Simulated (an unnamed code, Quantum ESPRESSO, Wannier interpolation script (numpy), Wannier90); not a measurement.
# Cs: spin Hall conductivity from Wannier functions, part 2 of 2

How well does Cs turn a charge current into a spin current?

Quantum ESPRESSO and Wannier90; PBEsol, plane waves, spinors with spin–orbit coupling; Wannier interpolation.

So far. Step 2 (SCF on spinors): The run, held to time reversal, converged; its Fermi energy lies at 2.34 eV on this program's zero.

### Step 7. Check of the interpolation

Level of this step: PBEsol plane-wave DFT on spinors with spin-orbit coupling, PseudoDojo norm-conserving fully relativistic potentials; Wannier interpolation (Wannier90).

Before any sum the model is held against the path.

The input, w.win:

```
(the same file with)
geninterp = true
```

On the command line:

```sh
> OMP_NUM_THREADS=1 postw90.x w > geninterp.out
```

Output:

```text
[excerpt: banners, tables of k-points and intermediate centres left out]
                                    SYSTEM
                                    ------
                              Lattice Vectors (Ang)
                    a_1    -3.033500   3.033500   3.033500
                    a_2     3.033500  -3.033500   3.033500
                    a_3     3.033500   3.033500  -3.033500
                   Unit Cell Volume:     111.65855  (Ang^3)
                        Reciprocal-Space Vectors (Ang^-1)
                    b_1     0.000000   1.035633   1.035633
                    b_2     1.035633   0.000000   1.035633
                    b_3     1.035633   1.035633   0.000000
 *----------------------------------------------------------------------------*
 |   Site       Fractional Coordinate          Cartesian Coordinate (Ang)     |
 +----------------------------------------------------------------------------+
 | cs   1   0.00000   0.00000   0.00000   |    0.00000   0.00000   0.00000    |
 *----------------------------------------------------------------------------*
 *-------------------------------- POSTW90 -----------------------------------*
 |  Number of Wannier Functions               :                 8             |
 |  Number of electrons per state             :                 1             |
 |  Scissor shift applied to conduction bands :             0.000             |
 |  Number of valence bands                   :       not defined             |
 |  Fermi energy (eV)                         :             0.000             |
 |  Output verbosity (1=low, 5=high)          :                 1             |
 |  Timing Level (1=low, 5=high)              :                 1             |
 |  Optimisation (0=memory, 3=speed)          :                 3             |
[... cut ...]
 |  Global interpolation k-points defined     :                 F             |
 *----------------------------------------------------------------------------*
 *----------------------------------------------------------------------------*
 *------------------------Generic Band Interpolation--------------------------*
 |  Compute Properties at given k-points      :                 T             |
 |  Calculate band gradients                  :                 F             |
 |  Write data into a single file             :                 T             |
 *----------------------------------------------------------------------------*
 *---------------------------------- K-MESH ----------------------------------*
 +----------------------------------------------------------------------------+
 |                    Distance to Nearest-Neighbour Shells                    |
 |                    ------------------------------------                    |
 |          Shell             Distance (Ang^-1)          Multiplicity         |
 |          -----             -----------------          ------------         |
 +----------------------------------------------------------------------------+
 | The b-vectors are chosen automatically                                     |
 | The following shells are used:                       1                     |
 +----------------------------------------------------------------------------+
 |                        Shell   # Nearest-Neighbours                        |
 |                        -----   --------------------                        |
 |                          1              12                                 |
 +----------------------------------------------------------------------------+
 | Completeness relation is fully satisfied [Eq. (B1), PRB 56, 12847 (1997)]  |
 +----------------------------------------------------------------------------+
 |                  b_k Vectors (Ang^-1) and Weights (Ang^2)                  |
 |                  ----------------------------------------                  |
 |            No.         b_k(x)      b_k(y)      b_k(z)        w_b           |
 |            ---        --------------------------------     --------        |
 +----------------------------------------------------------------------------+
 |                           b_k Directions (Ang^-1)                          |
 |                           -----------------------                          |
 |            No.           x           y           z                         |
 |            ---        --------------------------------                     |
 +----------------------------------------------------------------------------+
 Reading restart information from file w.chk :
 written on   at 20:15:19 ... done
 *---------------------------------------------------------------------------*
 |                      Generic Band Interpolation routines                  |
 *---------------------------------------------------------------------------*
 |                                All done.                                  |
 *---------------------------------------------------------------------------*
 All done: postw90 exiting
```

Wannier model against the run's bands. Electronic bands along the path, in eV, zero at the Fermi level; # counts the bands kept:

| point | #1 | #2 | #3 | #4 | #5 |
| --- | --- | --- | --- | --- | --- |
| Γ | -1.76 | -1.76 | 2.45 | 2.45 | 2.45 |
| halfway | -0.73 | -0.28 | 1.20 | 1.41 | 2.22 |
| H | -0.23 | 0.09 | 0.87 | 1.81 | 2.41 |
| halfway | 0.36 | 0.51 | 0.77 | 1.14 | 1.64 |
| N | -0.34 | 0.03 | 0.70 | 0.88 | 1.53 |
| halfway | -1.17 | -0.98 | 1.66 | 1.78 | 1.97 |
| Γ | -1.76 | -1.76 | 2.45 | 2.45 | 2.45 |
| halfway | -0.75 | -0.68 | 1.45 | 1.56 | 1.63 |
| P | 0.40 | 0.68 | 0.88 | 0.98 | 1.11 |
| halfway | 0.59 | 0.73 | 0.82 | 0.96 | 1.24 |
| H | -0.23 | 0.09 | 0.87 | 1.81 | 2.41 |

The same for DFT:

| point | #1 | #2 | #3 | #4 | #5 |
| --- | --- | --- | --- | --- | --- |
| Γ | -1.76 | -1.76 | 2.45 | 2.45 | 2.45 |
| H | 0.58 | 0.58 | 0.58 | 0.58 | 2.80 |
| N | -0.03 | -0.03 | 0.85 | 0.85 | 1.60 |
| Γ | -1.76 | -1.76 | 2.45 | 2.45 | 2.45 |
| P | 0.86 | 0.86 | 0.99 | 0.99 | 0.99 |
| H | 0.58 | 0.58 | 0.58 | 0.58 | 2.80 |

The first set of electronic bands as a text plot (rows in eV, shown from -1.8 to 2.8 only):

```
    2.7 |   *** ** *****   *           *   **         *      ****
    2.5 |***      *********             ***         *         ***
    2.4 |******************           *******        *         **
    2.2 |  *****         * *         **    ***               **
    2.0 |  ***              *       **       **              *
    1.8 |   ***       **  *  **   ***         **            *  **
    1.6 |           **  *  *   *** **          **    *      * *
    1.4 |     **         *  ****   *           ****** *    *
    1.2 |      *** *      **      *             ****** *   * *
    1.0 |       ****   ***  ***  *                **************
    0.8 |           ***   **   **                *   ********   *
    0.6 |                 * *****                 ***** *****
    0.4 |          *     * **                     ******    **
    0.2 |         * ** ** * ***                   **         **
    0.1 |       ** *  *  *   * **                *            ***
   -0.1 |       **  ** **     *                  *             *
   -0.3 |      *      *        ***              *               *
   -0.5 |                        **
   -0.7 |     **                   *           *
   -0.9 |                          **
   -1.1 |     *                     *         *
   -1.3 |   **                       *       *
   -1.5 |  *                         **    ***
   -1.7 |**                           *******
         Γ            H         N        Γ           P          H
```

Numbers from this step:

```yaml
miss_along_the_path_near_the_fermi_energy_r_m_s: 0.2115 eV
miss_along_the_path_near_the_fermi_energy_largest: 0.8187 eV
```

### Step 8. Berry-phase sums

Now the model is summed over the zone. Several meshes show the convergence; the finer ones use the symmetry of the state to skip equivalent points.

A script takes Wannier90's subspace and gauge as they are, with no iterations of its own, and reads the exact spin matrices. Pairs of states closer than 0.02 eV are damped in the spin and orbital sums (the key broadening serves the optics alone). Meshes are rounded to multiples of the Wannier mesh, and the results are averaged over the point group, which imposes its zeros and equalities. The key l_leaves_out drops the listed p shells from the orbital operator. 

The input, berry.in:

```
seed = w
model = wannier90
reduce_mesh = true
fermi_energy = 2.34218
temperature = 300
threads = 2
electrons = 1
meshes = 24 24 24  48 48 48  72 72 72
outer_window = 0.38 7.59
frozen_window = 0.38 4.69
l_leaves_out = 2  # p shells of the metals
broadening = 0.2
```

On the command line:

```sh
> python berry.py berry.in
```

Output:

```text
Wannier interpolation of Berry-phase quantities

 bands 18, functions 8, k-points 27 (3 3 3), neighbours 12
 states in the outer window: 12 to 14; frozen: 2 to 6
 subspace: Omega_I = 33.3562 A^2 [...]; least singular value of the projections 5.68e-10; [...]; share on the trial orbitals 0.6829
 total spread 45.8008 A^2
   n      centre (A)                     spread (A^2)
   1    1.5440   -1.5253   -1.4918     4.7194
   2    1.5432    1.5479   -1.5153     5.6855
   3    1.4224   -1.4961    1.5780     5.5272
   4   -0.1657    1.9314   -1.9490     6.6358
   5   -0.0006    0.0010    0.0040     5.0062
   6   -1.3426    2.5316    0.9030     6.7011
[...]
sums are averaged over 96 operations of the point group (48 with time reversal)
 Fermi level of the model for 1 electrons at 300 K: 2.2552 eV (-87 meV from the typed one)
 model ready after 1 s

 anomalous Hall conductivity at the Fermi level (S/cm)
   mesh            T = 0: yz          zx          xy    |  T: yz          zx          xy       seconds   points summed
   24   24   24          0.0         0.0         0.0  |         0.0         0.0         0.0       2.2     13824
   48   48   48          0.0         0.0         0.0  |         0.0         0.0         0.0       0.8      3915
   72   72   72          0.0         0.0         0.0  |         0.0         0.0         0.0       1.9     11151
 mesh 24 24 24: spin Hall z:xy x:yz y:zx      15.5      15.5      15.5; orbital       0.0       0.0       0.0; Nernst   0.000   0.000   0.000
 mesh 48 48 48: spin Hall z:xy x:yz y:zx      35.8      35.8      35.8; orbital       0.0       0.0       0.0; Nernst   0.000   0.000   0.000
 mesh 72 72 72: spin Hall z:xy x:yz y:zx      37.2      37.2      37.2; orbital       0.0       0.0       0.0; Nernst   0.000   0.000   0.000
 largest part removed by the averaging on the shifted mesh 24 24 24 (noise of model and mesh): ahc 26, shc 163, ohc 0

 at the Fermi level, T = 300 K: states below 1.000, density of states 1.211 /eV a cell
[...]
plasma energies xx yy zz (eV):    3.132    3.132    3.132
[...]
spin Hall conductivity ((hbar/e) S/cm); rows current, columns field
   x         0.0        0.0        0.0
             0.0        0.0       37.2
             0.0      -37.2        0.0
   y         0.0        0.0      -37.2
             0.0        0.0        0.0
            37.2        0.0        0.0
   z         0.0       37.2        0.0
           -37.2        0.0        0.0
             0.0        0.0        0.0
 orbital (atom-centred) Hall conductivity ((hbar/e) S/cm); rows current, columns field
   x         0.0        0.0        0.0
             0.0        0.0        0.0
             0.0        0.0        0.0
   y         0.0        0.0        0.0
             0.0        0.0        0.0
             0.0        0.0        0.0
   z         0.0        0.0        0.0
             0.0        0.0        0.0
             0.0        0.0        0.0
[...]
done after 6 s
```

Run time: 6.2 s. Hardware: 2 threads; peak memory 0.08 GiB.

The model misses the run's bands near the Fermi energy by more than 50 meV r.m.s. or 400 meV, so its sums are not taken as properties.

This step gave:

```
least singular value of the projections            : 5.68e-10
miss along the path near the Fermi energy, r.m.s.  : 0.2115 eV
miss along the path near the Fermi energy, largest : 0.8187 eV
```

### Step 9. Spin Hall conductivity by postw90

postw90 gives one component by its own formula, as a check of size and sign.

The input, w.win:

```
(the same file with)
berry = true
berry_task = shc
shc_method = qiao
berry_kmesh = 36 36 36
shc_alpha = 1
shc_beta = 2
shc_gamma = 3
kubo_adpt_smr = false
kubo_smr_fixed_en_width = 0.1
fermi_energy_min = 1.3422
fermi_energy_max = 3.3422
fermi_energy_step = 0.1
```

On the command line:

```sh
> OMP_NUM_THREADS=1 mpirun -n 2 postw90.x w > shc.out
```

Output:

```text
[excerpt: banners, tables of k-points and intermediate centres left out]
                                    SYSTEM
                                    ------
                              Lattice Vectors (Ang)
                    a_1    -3.033500   3.033500   3.033500
                    a_2     3.033500  -3.033500   3.033500
                    a_3     3.033500   3.033500  -3.033500
                   Unit Cell Volume:     111.65855  (Ang^3)
                        Reciprocal-Space Vectors (Ang^-1)
                    b_1     0.000000   1.035633   1.035633
                    b_2     1.035633   0.000000   1.035633
                    b_3     1.035633   1.035633   0.000000
 *----------------------------------------------------------------------------*
 |   Site       Fractional Coordinate          Cartesian Coordinate (Ang)     |
 +----------------------------------------------------------------------------+
 | cs   1   0.00000   0.00000   0.00000   |    0.00000   0.00000   0.00000    |
 *----------------------------------------------------------------------------*
 *-------------------------------- POSTW90 -----------------------------------*
 |  Number of Wannier Functions               :                 8             |
 |  Number of electrons per state             :                 1             |
 |  Scissor shift applied to conduction bands :             0.000             |
 |  Number of valence bands                   :       not defined             |
 |  Fermi energy     :      21 steps from    1.342 to    3.342 eV             |
 |  Output verbosity (1=low, 5=high)          :                 1             |
 |  Timing Level (1=low, 5=high)              :                 1             |
 |  Optimisation (0=memory, 3=speed)          :                 3             |
[... cut ...]
 +----------------------------------------------------------------------------+
 | Completeness relation is fully satisfied [Eq. (B1), PRB 56, 12847 (1997)]  |
 +----------------------------------------------------------------------------+
 |                  b_k Vectors (Ang^-1) and Weights (Ang^2)                  |
 |                  ----------------------------------------                  |
 |            No.         b_k(x)      b_k(y)      b_k(z)        w_b           |
 |            ---        --------------------------------     --------        |
 +----------------------------------------------------------------------------+
 |                           b_k Directions (Ang^-1)                          |
 |                           -----------------------                          |
 |            No.           x           y           z                         |
 |            ---        --------------------------------                     |
 +----------------------------------------------------------------------------+
 Reading restart information from file w.chk :
 written on   at 20:15:19 ... done
 Reading overlaps from w.mmn in get_AA_R
 Reading spin matrices from w.spn in get_SS_R : Created
 Reading spin matrices from w.spn in get_SHC_R : Created
 Reading overlaps from w.mmn in get_SHC_R
 Properties calculated in module  b e r r y
   * Spin Hall Conductivity
     Qiao's SHC (Phys.Rev.B 98.214402)
     Fermi energy scan
 Calculation started
 Interpolation grid: 36 36 36
 Using fixed smearing
       fixed smearing width    0.100 eV
 Output data files related to Spin Hall conductivity:
   * w-shc-fermiscan.dat
 All done: postw90 exiting
```

T = 0 K, mesh [36, 36, 36]. Table of spin Hall conductivity, z:xy by shift of the Fermi energy, zero at the Fermi energy typed for the model:

| shift of the Fermi energy (eV) | spin Hall conductivity, z:xy ((hbar/e) S/cm) |
| --- | --- |
| -1.000 | 13.5 |
| -0.900 | 19.2 |
| -0.800 | 27.1 |
| -0.700 | 41.3 |
| -0.600 | 51.1 |
| -0.500 | 38.7 |
| -0.400 | 21.4 |
| -0.300 | 21.5 |
| -0.200 | 15.2 |
| -0.100 | 14.5 |
| 0.000 | 13.8 |
| 0.100 | 8.5 |
| 0.200 | 16.6 |
| 0.300 | 43.8 |
| 0.400 | 98 |
| 0.500 | 176 |
| 0.600 | 152 |
| 0.700 | 136 |
| 0.800 | 114 |
| 0.900 | 173 |
| 1.000 | 176 |

The scan is centred on the Fermi energy typed for the model. At zero temperature and on this coarse mesh it is a rough check.

### Step 10. Outcome

```yaml
hall_conductivities: none obtained
```

In words: No Hall value is taken from this chain: the model missed its limits, as told above.

[Logs and program files are shortened in this print: banners, set-up blocks, solver, clock and traceback lines can be left out without a mark of their own.]

[Logs are printed without paths, hosts, clocks, repeated set-up lines and the standing remarks that a program may print on its own settings, such as how far it seeks lower states.]

[Hosts, paths, dates, database ids (printed as entryN), source tags and the programs' standing remarks are cut or masked in the printed files.]

[Where a cell is said to come from a database of computed structures, the database is the Materials Project.]

[Lattice constants of own cells that a recipe calls measured were typed without a cited source.]

[This study's Quantum ESPRESSO runs used version 7.5.]
